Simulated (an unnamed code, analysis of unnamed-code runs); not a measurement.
# The substitutional impurity Ti_Al in Al2O3 (R-3c) at charge −1, part 2 of 2

Aim: the structure, spin and electronic states of Ti_Al in Al2O3 (R-3c) with charge −1. The model is a cell of 80 host atoms with 1 Al taken out and 1 Ti put in.

unnamed code; plane-wave PAW DFT, PBE; relaxation and single points of a defect supercell at fixed charge in a uniform background.

So far: The starting structure; Relaxing the atoms, PBE.

**3. Single point**

Level of this step: plane-wave PAW DFT, PBE; single point of a charged defect supercell on the structure relaxed with PBE; PAW set soft_1 (unnamed code).

This run also reports how far each state near the gap is spread, and the spin density at the nuclei.

qm1_M2.point/input.yaml reads:

```yaml
crystal:
  checkpoint: "../qm1_M2.relax_smeared.run"
  host: checkpoint
total_charge: -1
basis:
  ecutwfc: 420
  xc_grid: 2
hamiltonian:
  xc: pbe
  pseudopotentials: { kind: paw, paw: { folder: soft_1 } }
kpoints:
  mp_grid: { grid: [1, 1, 1] }
magnetization:
  spin_polarized: true
  initial_magnetization: 2
  spin_locking: { lock_magnetization: hard }
scf:
  occupations: { method: fermi_dirac, width: 0.01 }
  max_iter: 80
output:
  forces: true
  eigenvalues: true
  charged_corrections:
    epsilon: [3.29, 3.29, 3.26]
    static_epsilon: [9.66, 9.66, 11.75]
    defect_position: [0.426056, 0.426056, 0.426056]
  eigenstates: { localisation: true }
  populations: true
  efg: {}
  band_densities: [{ bands: [v1, v1] }, { bands: [c1, c1] }]
  write_density: true
  write_potential: true
  volumetric_format: npy
  elf: true
checkpoint:
  read: "../qm1_M2.relax_smeared.run"
  write: "../qm1_M2.point.run"
  compress: false
  write_wavefunctions: false
  write_every: 100000
```

Run with:

```console
$ dft run input.yaml --threads 4 --pin off --max-ram 7536MiB --backend cpu --events-out ev --progress --plain --runs-dir out
```

Numbers of over 12 decimals in the logs are rounded to 6 here.

The program printed:

```text
[...]
crystal.checkpoint: the structure is that of <dir>, a `relax` run, at its step 6: its result, under pbe at a charge of -1 e; 80 atoms read, 0 with a starting moment; crystal.structure_sha256 for this input is
[...]
Crystal: 80 atoms, lattice volume = 700.532 Å³
Basis set: ecut = 420 eV, 13721 PW (Γ), exchange–correlation on 144×144×144 points (8 copies of the dense FFT grid, shifted against one another)
Bands: 278, of which v1, the nominal top of the filled ones, is band 197 counted from 1 (196 counted from 0)
Symmetry: 1 space group operations
[...]
k-points: 1
[...]
Stability of the state it starts from, as read at its close in the collinear treatment: not read negative (Ritz values of 1 − χ₀K, real part plus size of imaginary part, from 0.25 to 1.1, by its mixing steps under no symmetry); [...]
Starting moments: Σ|m| = 2 μB on 80 of 80 sites; this step starts from the density that it was given
[...]
SCF iter   1: F=—  HF=-46505.075308 eV  |F-HF|=—  |Δ(HF+E_count)|=         —  Δρ=1.33e-6 (↑1.33e-6 ↓6.82e-7)  dr2=1.57e-8  dr2_m=1.85e-9  M=2.000 μB ∫|m|=2.081 μB  β_m=0.30  ethr=1.26e-11  ⟨swp⟩=4.5  Hψ=1319  notcnv=0
[...]
spin=Collinear: Resta preconditioning applied to the charge; magnetization (m = ρ↑ − ρ↓) channel mixes plain (no charge-response kernel on spin).
SCF iter   2: F=-46505.075308 eV  HF=-46505.075308 eV  |F-HF|=5.68e-10  |Δ(HF+E_count)|=   2.00e-9  Δρ=8.90e-7 (↑8.90e-7 ↓3.29e-7)  dr2=4.61e-9  dr2_m=1.09e-9  M=2.000 μB ∫|m|=2.081 μB  ethr=4.00e-12  ⟨swp⟩=6.5  Hψ=2302  notcnv=0
SCF 1 converged in 2 iterations: F = -46505.075308 eV  dr2 = 4.61e-9
[...]
SCF converged after 2 iterations
[...]
Magnetization: 2.0000 μB (198.0000 up, 196.0000 down)
Absolute magnetization: 2.0864 μB (∫|ρ↑−ρ↓|, with the PAW one-centre terms)
[...]
Per-site moments (μB) at R_I (Å): [(0.000196128, 0.777722), (1.221880, 0.841791), (3.0030213077339852e-5, 0.772403), [... 77 left out ...]
Free energy (F): -46505.075308 eV
[...]
Internal energy: -46505.075307 eV  (E = F + TS)
E sigma→0 (E₀):  -46505.075308 eV
Entropy (-TS):   -0.000001 eV (-0.000 meV/atom)
Fermi energy:    13.254655 (↑ 13.255122, ↓ 10.489654) eV
[...]
--- Forces (eV/Å), atoms counted from 1 ---
  atom   1  Al    -0.00107335     0.00435373    -0.00677130
  atom   2  Ti     0.00231112     0.00362764     0.00296685
  [... 15 atoms left out ...]
  atom  18  O     -0.00383325    -0.00204414     0.00252488
  [... 1 atom left out ...]
  atom  20  O     -0.00338980    -0.00553072     0.00051559
  [... 4 atoms left out ...]
  atom  25  O      0.00102634     0.00219665     0.00098278
  atom  26  O     -0.00069504     0.00040306    -0.00359468
  [... 6 atoms left out ...]
  atom  33  Al     0.00179598    -0.00242917    -0.00347207
  [... 13 atoms left out ...]
  atom  47  O     -0.00051112    -0.00076975     0.00124780
  [... 1 atom left out ...]
  atom  49  O      0.00488074    -0.00234286     0.00019572
  [... 13 atoms left out ...]
  atom  63  Al    -0.00170408     0.00061930    -0.00502124
  [... 17 atoms left out ...]
  max |Σ_I F_I| component: 3.75e-5 eV/Å
--- PAW observables at the nuclei: V_zz in 10²¹ V/m², potentials from the cell's mean, atoms counted from 1 ---
  atom   1  Al V_zz =    +0.560346   η = 0.0013   by run symmetry: allowed
            electrostatic potential = -1231.058050 V   contact ρ = 10123.166503 e/Å³   contact ρ_s (e/Å³): all electrons -0.012360, valence -0.011816
  atom   2  Ti V_zz =    +7.820310   η = 0.0057   by run symmetry: allowed
[...]
atom  18  O  V_zz =    -4.626077   η = 0.5773   by run symmetry: allowed
[...]
atom  20  O  V_zz =    -3.798314   η = 0.7855   by run symmetry: allowed
[...]
atom  25  O  V_zz =    -4.627035   η = 0.5773   by run symmetry: allowed
[...]
atom  26  O  V_zz =    -3.797095   η = 0.7853   by run symmetry: allowed
[...]
atom  33  Al V_zz =    +0.466835   η = 0.7489   by run symmetry: allowed
[...]
atom  47  O  V_zz =    -4.629383   η = 0.5760   by run symmetry: allowed
[...]
atom  49  O  V_zz =    -3.796759   η = 0.7837   by run symmetry: allowed
[...]
atom  63  Al V_zz =    +0.465802   η = 0.7559   by run symmetry: allowed
[...]
F Makov-Payne    = n/a  (the rows are of the electrons' constant alone; dft place-levels tells what screens the charge)
[...]
--- Band table (eV) ---
[...]
--- Löwdin populations: 80 sites ---
  site symbol       q [e]    m [muB]
     0     Al      1.7619     0.0024
     1     Ti     11.0250     1.8562
  [... 15 atoms left out ...]
    17      O      6.7963     0.0016
  [... 1 atom left out ...]
    19      O      6.7978     0.0083
  [... 4 atoms left out ...]
    24      O      6.7963     0.0016
    25      O      6.7980     0.0084
  [... 6 atoms left out ...]
    32     Al      1.7491     0.0038
  [... 13 atoms left out ...]
    46      O      6.7963     0.0016
  [... 1 atom left out ...]
    48      O      6.7979     0.0084
  [... 13 atoms left out ...]
    62     Al      1.7491     0.0038
  [... 17 atoms left out ...]
  spilling = 0.007537 (of n_electrons = 394.000000)
--- Band densities, each state counted as filled ---
  window                                       electrons  max residual (eV)  cut levels
  bands: [v1, v1]                    1.000000 + 1.000000             1.0e-5           1
  bands: [c1, c1]                    1.000000 + 1.000000             1.2e-4           1
```

Run time: 18 s. Hardware: 4 threads of Arm Neoverse V1, shared host; peak memory 1.4 GiB; 65 s of CPU time.

From eigenstates.tsv, first k-point; energies on the run's zero. The participation number counts the atoms that a state is spread over, of 80; bands count from 0.

```csv
spin,band,energy (eV),occupation,participation,largest share on,share
down,190,7.340,1.00,32.8,O47,0.07
down,191,7.340,1.00,32.8,O25,0.08
down,192,7.371,1.00,29.1,O75,0.05
down,193,7.553,1.00,27.3,O18,0.09
down,194,7.561,1.00,19.7,O49,0.11
down,195,7.561,1.00,19.7,O26,0.14
down,196,13.409,0.00,79.2,O38,0.01
down,197,14.297,0.00,1.9,Ti2,0.72
down,198,15.118,0.00,2.1,Ti2,0.68
down,199,15.119,0.00,2.1,Ti2,0.68
down,200,15.846,0.00,64.3,O38,0.02
up,192,7.363,1.00,29.6,O75,0.05
up,193,7.548,1.00,28.1,O18,0.09
up,194,7.550,1.00,21.1,O49,0.11
up,195,7.550,1.00,21.1,O26,0.13
up,196,13.117,1.00,1.7,Ti2,0.76
up,197,13.117,1.00,1.7,Ti2,0.76
up,198,13.386,0.00,75.4,Ti2,0.04
up,199,13.590,0.00,1.9,Ti2,0.72
up,200,15.760,0.00,2.4,Ti2,0.64
up,201,15.761,0.00,2.4,Ti2,0.64
up,202,15.838,0.00,64.5,O38,0.02
```

Under PBE at the zone centre alone, the highest filled state is spin up, spread over 2 of 80 atoms, and the lowest empty one, 0.27 eV above it, is spin up, spread over 75 of 80 atoms.

Valence electrons by atom (Löwdin), nearest atoms first, with the excess over far atoms of the same element, which can also hold differences between inequivalent host sites (the log counts sites from 0):

```csv
atom,distance from the centre (Å),electrons,excess
Ti2,0.07,11.025,-
O26,2.07,6.798,0.004
O20,2.07,6.798,0.003
O49,2.07,6.798,0.004
O25,2.10,6.796,0.002
O47,2.10,6.796,0.002
O18,2.10,6.796,0.002
Al1,2.66,1.762,0.029
```

The largest moments in the atoms' spheres: Ti2 1.22, O26 0.01, O49 0.01, O20 0.01, O25 0.00, O18 0.00 μB.

Isotropic hyperfine couplings from the contact spin densities (Fermi contact term with core polarisation, no dipolar part), the largest:

```csv
atom,isotope,distance from the centre (Å),contact spin density (e/Å³),A (MHz)
Ti2,47Ti,0.07,-1.47,27.5
Al24,27Al,3.54,0.133,11.5
Al44,27Al,3.55,0.133,11.5
Al14,27Al,3.55,0.133,11.5
Al64,27Al,3.54,0.0960,8.3
Al34,27Al,3.55,0.0956,8.3
Al54,27Al,3.55,0.0951,8.2
Al41,27Al,3.27,0.0842,7.3
Al11,27Al,3.27,0.0837,7.2
Al21,27Al,3.26,0.0833,7.2
```

Spin density in the ac plane at fractional y = 0.426, through the centre, with atoms of Ti and O and Al within 0.45 Å of it.

Ten even steps from '_' (0.0 e/Å³) to '@' (1.2 e/Å³), each cell a mean:
```
__________________________________________________________
__________________________________________________________
__________________________________________________________
__________________________________________________________
__________________________________________________________
__________________________________________________________
__________________________________________________________
__________________________________________________________
__________________________________________________________
__________________________________________________________
__________________________________________________________
__________________..::....________________________________
__________________..**##**::______________________________
____________________..++@@%%--..__________________________
________________________==****--..________________________
__________________________........________________________
__________________________________________________________
__________________________________________________________
__________________________________________________________
__________________________________________________________
__________________________________________________________
__________________________________________________________
__________________________________________________________
__________________________________________________________
```
Columns run along a (10.4 Å), rows up along c (10.4 Å). Atoms in or near the plane, at fractional coordinates: Ti at (0.43, 0.43), O at (0.03, 0.22), O at (0.28, 0.13), Al at (0.42, 0.93), O at (0.03, 0.72), O at (0.26, 0.65), Al at (0.93, 0.43), O at (0.53, 0.21), O at (0.78, 0.13), Al at (0.93, 0.93), O at (0.53, 0.72), O at (0.78, 0.63).

ELF in the ac plane at fractional y = 0.426, through the centre, with atoms of Ti and O and Al within 0.45 Å of it. It is the smooth field of the valence electrons, not physical close to the nuclei.

Values, 13 rows by 16 columns, each cell a mean:
```
0.26 0.16 0.15 0.55 0.46 0.18 0.04 0.06 0.24 0.14 0.15 0.55 0.45 0.18 0.04 0.06
0.11 0.16 0.09 0.36 0.70 0.40 0.10 0.07 0.11 0.17 0.10 0.42 0.73 0.41 0.10 0.07
0.42 0.08 0.10 0.29 0.28 0.18 0.29 0.64 0.41 0.08 0.06 0.16 0.28 0.20 0.29 0.65
0.77 0.45 0.23 0.75 0.78 0.40 0.35 0.77 0.77 0.47 0.15 0.63 0.74 0.38 0.35 0.77
0.76 0.75 0.24 0.55 0.77 0.76 0.27 0.41 0.77 0.75 0.24 0.55 0.77 0.76 0.32 0.39
0.14 0.23 0.12 0.11 0.34 0.40 0.23 0.05 0.16 0.25 0.13 0.12 0.48 0.78 0.61 0.08
0.15 0.06 0.17 0.34 0.19 0.48 0.60 0.38 0.04 0.05 0.15 0.36 0.21 0.19 0.21 0.09
0.20 0.20 0.14 0.60 0.61 0.26 0.59 0.69 0.44 0.12 0.12 0.58 0.67 0.34 0.06 0.03
0.16 0.09 0.07 0.22 0.56 0.31 0.15 0.34 0.32 0.17 0.08 0.21 0.55 0.34 0.18 0.33
0.68 0.22 0.09 0.40 0.41 0.16 0.37 0.67 0.53 0.19 0.11 0.40 0.41 0.16 0.38 0.76
0.80 0.68 0.20 0.68 0.81 0.65 0.25 0.70 0.79 0.67 0.20 0.67 0.80 0.66 0.25 0.67
0.47 0.57 0.21 0.31 0.72 0.79 0.47 0.17 0.58 0.65 0.24 0.31 0.72 0.79 0.50 0.13
0.06 0.05 0.10 0.15 0.20 0.52 0.50 0.10 0.06 0.08 0.09 0.13 0.20 0.52 0.51 0.11
```
Columns run along a (10.4 Å), rows up along c (10.4 Å). Atoms in or near the plane, at fractional coordinates: Ti at (0.43, 0.43), O at (0.03, 0.22), O at (0.28, 0.13), Al at (0.42, 0.93), O at (0.03, 0.72), O at (0.26, 0.65), Al at (0.93, 0.43), O at (0.53, 0.21), O at (0.78, 0.13), Al at (0.93, 0.93), O at (0.53, 0.72), O at (0.78, 0.63).

Electrostatic potential energy in the ac plane at fractional y = 0.426, through the centre, with atoms of Ti and O and Al within 0.45 Å of it. With pseudopotentials it is smooth inside the atoms' cores, unlike the true potential.

Values in eV, 13 rows by 16 columns, each cell a mean:
```
  6  13  13  11   9  -2   7   2   6  13  13  11   9  -2   7   2
 -3  10  11   7   5   6   0   2  -3  10  11   7   5   6   0   2
  5  10  12   6  -3   2   8   3   5  10  11   5  -4   2   8   2
-16   7  12   3  -8   2   9  -8 -16   7  12   9  -3   2   9  -8
 -3   3   9   7 -17  -5  12  11  -4   3   9   8 -19 -12  11  11
 13  12  10  10   9   5   7  12  13  11   9  10   6  -3   8  12
 11  13  13  12  10  -8 -21 -10   9  13  13  11   9  -3   0   1
  0  12  12   9   9   1 -22 -25  -7  11  12   9   8   2   4   7
 -1  10  11   5  -1   6   3  -9  -4  10  11   5   0   6   4  -2
 -1  11  12   9  -1  -1   9   1   3  11  12   9  -1   0   8  -3
-19   2  11   6 -16   0  10   0 -21   2  11   7 -15  -1  10   2
 11   9   8  10  -7 -13  10  13   9   7   9  10  -6 -14  10  13
 13  13  11  11   9   0   0   8  13  13  12  11   9   0   0   8
```
Columns run along a (10.4 Å; values clipped at the 3rd and 97th percentile), rows up along c (10.4 Å). Atoms in or near the plane, at fractional coordinates: Ti at (0.43, 0.43), O at (0.03, 0.22), O at (0.28, 0.13), Al at (0.42, 0.93), O at (0.03, 0.72), O at (0.26, 0.65), Al at (0.93, 0.43), O at (0.53, 0.21), O at (0.78, 0.13), Al at (0.93, 0.93), O at (0.53, 0.72), O at (0.78, 0.63).

From the caveats of place-levels on the PBE run of this state at the zone centre alone, each cut to its opening words:

- charge −1 (2 μB): its only k-point is the zone centre, where a defect's energies can be off by tenths of an eV or more
- charge −1 (2 μB): flagged: stability check not made

**4. Summary of results**

| Item | Value |
| --- | --- |
| charge | −1 |
| total moment | 2.00 μB, locked in the input |
| energy gained in the first finished relaxation of this state as set up | 3.00 eV, from the randomly displaced start |
| largest displacement from the ideal sites | 0.20 Å |
| neighbours of Ti2 | O 2.04, O 2.04, O 2.04, O 2.15, O 2.15, O 2.15 Å |
| move of Ti2 off its site | 0.07 Å |
| highest filled state at the first k-point | spin up, spread over 2 of 80 atoms |
| lowest empty state at the first k-point | 0.27 eV above it, spin up, spread over 75 of 80 atoms |
| largest moment in an atom's sphere | 1.22 μB on Ti2 |
| largest contact hyperfine coupling | 28 MHz (47Ti, Ti2) |

What this shows: At charge −1 the cell relaxes by 3.00 eV from its start (a figure that depends in part on that start) in its first finished relaxation; after the last one (PBE) atoms stand up to 0.20 Å from the ideal sites; at the first k-point the highest filled state is spread over 2 of 80 atoms and the lowest empty one lies 0.27 eV above it. place-levels (PBE) holds charge −1 at 2 μB (lowest) and 0 μB (0.78 eV over the lowest). The energy fell by 2.996 eV from the randomly displaced start; against the sites as typed, O26 ends farthest off, by 0.20 Å, once the mean shift is taken out. Against a neutral run at the same places, place-levels reads the difference in charge as narrow (0.89 Å where it is widest against the cell, wide from 1.37 Å); the carrier so read can be that of either run. Limits: sampling at the zone centre alone can move energies of charged and open-shell states by tenths of an eV or more in cells of this size; PBE makes the gap too small and tends to spread out bound carriers.

[Logs are printed without paths, hosts, clocks, repeated set-up lines and the standing remarks that a program may print on its own settings, such as how far it seeks lower states.]

[Hosts, paths, dates, database ids (printed as entryN), source tags and the programs' standing remarks are cut or masked in the printed files.]

[A defect's name tells the site on which it was built; relaxed atoms can leave that site.]

[For some hosts the program warned that the k-mesh of the response run may be too coarse for force constants and the static dielectric constant; such warnings are not shown here.]
